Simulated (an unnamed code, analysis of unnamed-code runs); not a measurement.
# Migration in GeP2O7 (P-1): V_O hop (2.5 Å), charge 0, part 5 of 5

How high is the barrier when O changes place in GeP2O7 (P-1)? The case: V_O hop (2.5 Å), charge 0, in a cell of 40 host atoms with 1 O taken out.

unnamed code; plane-wave PAW DFT, PBEsol; nudged elastic band between two relaxed defect structures.

So far, barrier forward (eV): step 4 (nudged elastic band, charge 0, PBEsol) 2.97; step 6 (barrier from single points, HSE06) 3.56.

### Step 8. Saddle search from image 4

A minimum-mode search from an image of the band needs no end points, and checks the top by another method.

This step: plane-wave PAW DFT, PBEsol; minimum-mode saddle search in a defect supercell, started from an image of the band.

Contents of q0.saddle/input.yaml:

```yaml
crystal:
  lattice:
    - [2.89999916, 6.53141013, -0.00181959]
    - [-6.46768047, 6.52599555, -0.00755786]
    - [-0.38725119, -0.32745987, 7.77378942]
  atoms:
    - { symbol: Ge, position: [0.01705242, 0.49947825, 0.50009237] }
    - { symbol: Ge, position: [0.50246381, -0.00505302, 0.49814679] }
    - { symbol: Ge, position: [-0.0041303, 0.00632501, -0.00718673] }
    - { symbol: Ge, position: [0.4963961, 0.50037108, -0.00144257] }
    - { symbol: P, position: [0.07416196, 0.18589417, 0.31510029] }
    - { symbol: P, position: [0.54145138, 0.68307061, 0.31668937] }
    - { symbol: P, position: [0.44530374, 0.30152507, 0.69627685] }
    - { symbol: P, position: [0.93620613, 0.81995264, 0.67807521] }
    - { symbol: P, position: [0.1551812, 0.68845544, 0.20970424] }
    - { symbol: P, position: [0.66767112, 0.19646311, 0.23690799] }
    - { symbol: P, position: [0.33174025, 0.80892903, 0.76396049] }
    - { symbol: P, position: [0.83219437, 0.31775411, 0.76695876] }
    - { symbol: O, position: [0.03497878, 0.86021904, 0.18223482] }
    - { symbol: O, position: [0.55697198, 0.37172643, 0.19781978] }
    - { symbol: O, position: [0.41981969, 0.63245764, 0.80089283] }
    - { symbol: O, position: [0.94393799, 0.14408247, 0.80899153] }
    - { symbol: O, position: [0.22027056, 0.08653866, 0.45876994] }
    - { symbol: O, position: [0.74793424, 0.59005083, 0.4195143] }
    - { symbol: O, position: [0.28759797, 0.39631654, 0.56262662] }
    - { symbol: O, position: [0.7846953, 0.91315, 0.53478645] }
    - { symbol: O, position: [0.86156287, 0.17777597, 0.36274546] }
    - { symbol: O, position: [0.1387323, 0.84543648, 0.63214676] }
    - { symbol: O, position: [0.64096436, 0.33333502, 0.64232314] }
    - { symbol: O, position: [0.49115651, 0.12660736, 0.6848649] }
    - { symbol: O, position: [0.98029696, 0.64467333, 0.67632699] }
    - { symbol: O, position: [0.05357771, 0.35780698, 0.31430549] }
    - { symbol: O, position: [0.51238528, 0.860947, 0.32213956] }
    - { symbol: O, position: [0.48357008, 0.85377463, 0.67017161] }
    - { symbol: O, position: [0.96838879, 0.37093386, 0.66424115] }
    - { symbol: O, position: [0.17658098, 0.62089954, 0.38625434] }
    - { symbol: O, position: [0.53067508, 0.13843453, 0.33482381] }
    - { symbol: O, position: [0.41245703, 0.35189226, 0.88269368] }
    - { symbol: O, position: [0.89143698, 0.87698436, 0.86130896] }
    - { symbol: O, position: [0.11075246, 0.12302038, 0.13348466] }
    - { symbol: O, position: [0.56447383, 0.64784576, 0.11835831] }
    - { symbol: O, position: [0.25819132, 0.90252361, 0.92520552] }
    - { symbol: O, position: [0.75923864, 0.4131535, 0.92660519] }
    - { symbol: O, position: [0.21022046, 0.59032931, 0.05301797] }
    - { symbol: O, position: [0.74011939, 0.10609802, 0.07396293] }
basis:
  ecutwfc: 420
  xc_grid: 2
hamiltonian:
  xc: pbesol
kpoints:
  mp_grid: { grid: [1, 1, 1] }
scf:
  occupations: { method: fixed }
  max_iter: 100
output:
  forces: true
saddle:
  mode_guess:
    - [0.0403, 0.025, 0.0155]
    - [0.0092, 0.0114, -0.0052]
[... 3 atom lines left out ...]
    - [0.0403, 0.0042, 0.1728]
[... 2 atom lines left out ...]
    - [-0.1803, -0.5834, -0.1779]
[... 3 atom lines left out ...]
    - [-0.0265, -0.0085, -0.0357]
    - [0.0018, -0.0007, -0.0052]
[... 4 atom lines left out ...]
    - [0.0133, 0.0254, -0.0163]
[... 2 atom lines left out ...]
    - [-0.0085, 0.0302, 0.0027]
[... 2 atom lines left out ...]
    - [0.0211, 0.0587, -0.0179]
    - [0.034, 0.0315, -0.0252]
[... 3 atom lines left out ...]
    - [0.2182, 0.6406, -0.0207]
[... 4 atom lines left out ...]
    - [-0.0733, -0.118, 0.1077]
[... 2 atom lines left out ...]
    - [-0.032, -0.0978, -0.1014]
    - [-0.0031, 0.0155, -0.0135]
  f_tol: 0.03
  max_steps: 40
  order_check: false
```

The run is started by

```sh
> dft run input.yaml --threads 4 --pin off --max-ram 7536MiB --backend cpu --events-out ev --progress --plain --runs-dir out
```

Numbers of over 12 decimals in the logs are rounded to 6 here.

The log of the run:

```text
[... repeated set-up lines and file paths are left out, and long positions are rounded to six places ...]
Warning: saddle: disabling space-group detection — the unstable mode generally breaks the start geometry's symmetry, and a symmetrised force would hide it, so no spatial operation reduces the k-mesh or symmetrises the density; [...]
Engine: dft, aarch64-unknown-linux-gnu
Pseudopotentials: kind: paw
Pseudopotential: Ge, paw, valence charge 14, recommended cutoff 420 eV (normal), Ge.paw
Pseudopotential: P, paw, valence charge 5, recommended cutoff 420 eV (normal), P.paw
Pseudopotential: O, paw, valence charge 6, recommended cutoff 420 eV (normal), O.paw
Functional definition: PBEsol
  exchange = pbesol_x
  correlation = pbesol_c
saddle search: every force call converges dr2 to 1.0e-10 eV
Crystal: 39 atoms, lattice volume = 475.514 Å³
Basis set: ecut = 420 eV, 9261 PW (Γ), exchange–correlation on 96×128×108 points (8 copies of the dense FFT grid, shifted against one another)
Bands: 168, of which v1, the nominal top of the filled ones, is band 129 counted from 1 (128 counted from 0)
[...]
- { symbol: P, position: [0.338267, 0.809146, 0.764339] }
    - { symbol: P, position: [0.827863, 0.332790, 0.773913] }
    - { symbol: O, position: [0.032532, 0.850751, 0.167919] }
    - { symbol: O, position: [0.554652, 0.366041, 0.200454] }
    - { symbol: O, position: [0.405392, 0.633836, 0.805090] }
    - { symbol: O, position: [0.965131, 0.165334, 0.823168] }
    - { symbol: O, position: [0.223456, 0.095771, 0.477687] }
    - { symbol: O, position: [0.789644, 0.610837, 0.365589] }
    - { symbol: O, position: [0.288833, 0.387439, 0.565123] }
    - { symbol: O, position: [0.793263, 0.906834, 0.521884] }
[...]
- { symbol: O, position: [0.263243, 0.909062, 0.921325] }
    - { symbol: O, position: [0.746930, 0.429161, 0.931942] }
    - { symbol: O, position: [0.181656, 0.572258, 0.039964] }
    - { symbol: O, position: [0.753732, 0.108366, 0.072354] }
  mode_guess:
    - [0.03071803, 0.09297929, 0.00399693]
    - [-0.02136304, -0.01994634, 0.00084859]
    - [0.01015671, -0.06318083, 0.02543511]
    - [-0.02928894, -0.03805490, 0.02909341]
    - [-0.00498276, -0.04628042, -0.01496129]
[...]
- [0.00068319, -0.03902460, 0.01993468]
    - [0.02510416, -0.05256909, -0.00936895]
    - [-0.03763269, 0.05991022, 0.12731160]
    - [-0.02729086, -0.04718300, -0.01471865]
```

The job ended after 4.4 min (4 threads of Arm Neoverse V2, shared host; peak memory 0.56 GiB).

No converged result was reached; the numbers in the log don't describe the system.

The program's message: “Error: the saddle search did not converge after 40 steps: max|allowed force component| = 3.63e-1 eV/Å (threshold 3.0e-2). [...]”

### Step 9. What came out

| Quantity | Value |
| --- | --- |
| barrier forward | 2.97 eV |
| barrier backward | 3.14 eV |
| end less start | -0.17 eV |
| hop length | 2.24 Å |
| band iterations, as the log counts them | 23 |
| barrier from single points, HSE06 | 3.56 eV |

The top of the band lies 2.97 eV above the start and 3.14 eV above the end. With an assumed prefactor of 1e13 per second it gives one hop a second along this one path at about 1150 K; whether such hops link up through the crystal wasn't checked. Across functionals on this path (PBEsol 2.970 and HSE06 3.560 eV) the forward values spread by 0.590 eV. The order of the top as a saddle was not checked for all atoms, so a bent path could be lower. Keep in mind: sampling at the zone centre alone can move energies of charged and open-shell states by tenths of an eV or more in cells of this size; periodic copies of the defect are only 7.1 Å apart.

[Logs are printed without paths, hosts, clocks, repeated set-up lines and the standing remarks that a program may print on its own settings, such as how far it seeks lower states.]

[Hosts, paths, dates, database ids (printed as entryN), source tags and the programs' standing remarks are cut or masked in the printed files.]
